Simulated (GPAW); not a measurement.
# Calculated records

How the form of the self-energy moves the gap of SrAlGeH (P3m1). Symmetry: P3m1, No. 156, trigonal system. The conventional cell has a = 4.266 Å, b = 4.266 Å, c = 4.967 Å, α = 90.00°, β = 90.00°, γ = 120.00°. Nearest to Sr lie 3 H at 2.51 Å. Nearest to Al lie 1 H at 1.75 Å and 3 Ge at 2.52 Å. Ge has 3 Al at 2.52 Å nearest. Nearest to H lie 1 Al at 1.75 Å and 3 Sr at 2.51 Å. Farther neighbours are not listed. The calculation used DFT, LDA, plane waves, PAW (and 3 further levels or steps) in GPAW 26.7.0, with cutoff 600 eV, GPAW PAW setups 1.2.1 data release, 3×3×2 k-mesh, nbands 273 in one of its runs. The G0W0, Godby-Needs plasmon pole is 1.528 eV and the one-shot HSE06 is 1.729 eV. The G0W0, extrapolated in the cutoff is 1.662 eV and the one-shot Hartree-Fock is 6.285 eV. The G0W0, full frequency, Hilbert transform is 1.537 eV and the known limits are not at the basis limit; no spin-orbit coupling; coarse k mesh. It took 6 runs, 4.4 min in all on 4 MPI ranks of Arm Neoverse V1, shared host (the runs of this entry). One-shot HSE06: +0.201 eV against G0W0, Godby-Needs plasmon pole. G0W0, extrapolated in the cutoff: +0.134 eV against G0W0, Godby-Needs plasmon pole, at other bands or cutoff, so not like for like. The cell and positions are those that the Materials Project relaxed with its own functionals (PBE, PBE+U or r2SCAN), kept fixed. Limits: no spin-orbit coupling. Bands and cutoff are finite, so the gap is not at the basis limit. The miss can reach some tenths of an eV and take either sign; the mesh is an error of its own. The 3×3×2 mesh is coarse for this cell, which bears on the long-range parts of exchange and screening.

```xyz
4
Lattice="4.2658 0.0000 0.0000 -2.1329 3.6943 0.0000 0.0000 0.0000 4.9673" Properties=species:S:1:pos:R:3 pbc="T T T"
Sr    0.0000    2.4629    0.0229
Al    0.0000    0.0000    2.2753
Ge    2.1329    1.2314    2.7881
H     0.0000    0.0000    0.5228
```

[Paths, hosts, dates, memory and timing lines, banners, echoed tables and standing remarks are left out of the program output.]

[Logs are printed without paths, hosts, clocks, repeated set-up lines and the standing remarks that a program may print on its own settings, such as how far it seeks lower states.]

[Runs of the session that timed out or met a known fault of the program may be left out.]

[Hosts, paths, dates, database ids (printed as entryN), source tags and the programs' standing remarks are cut or masked in the printed files.]
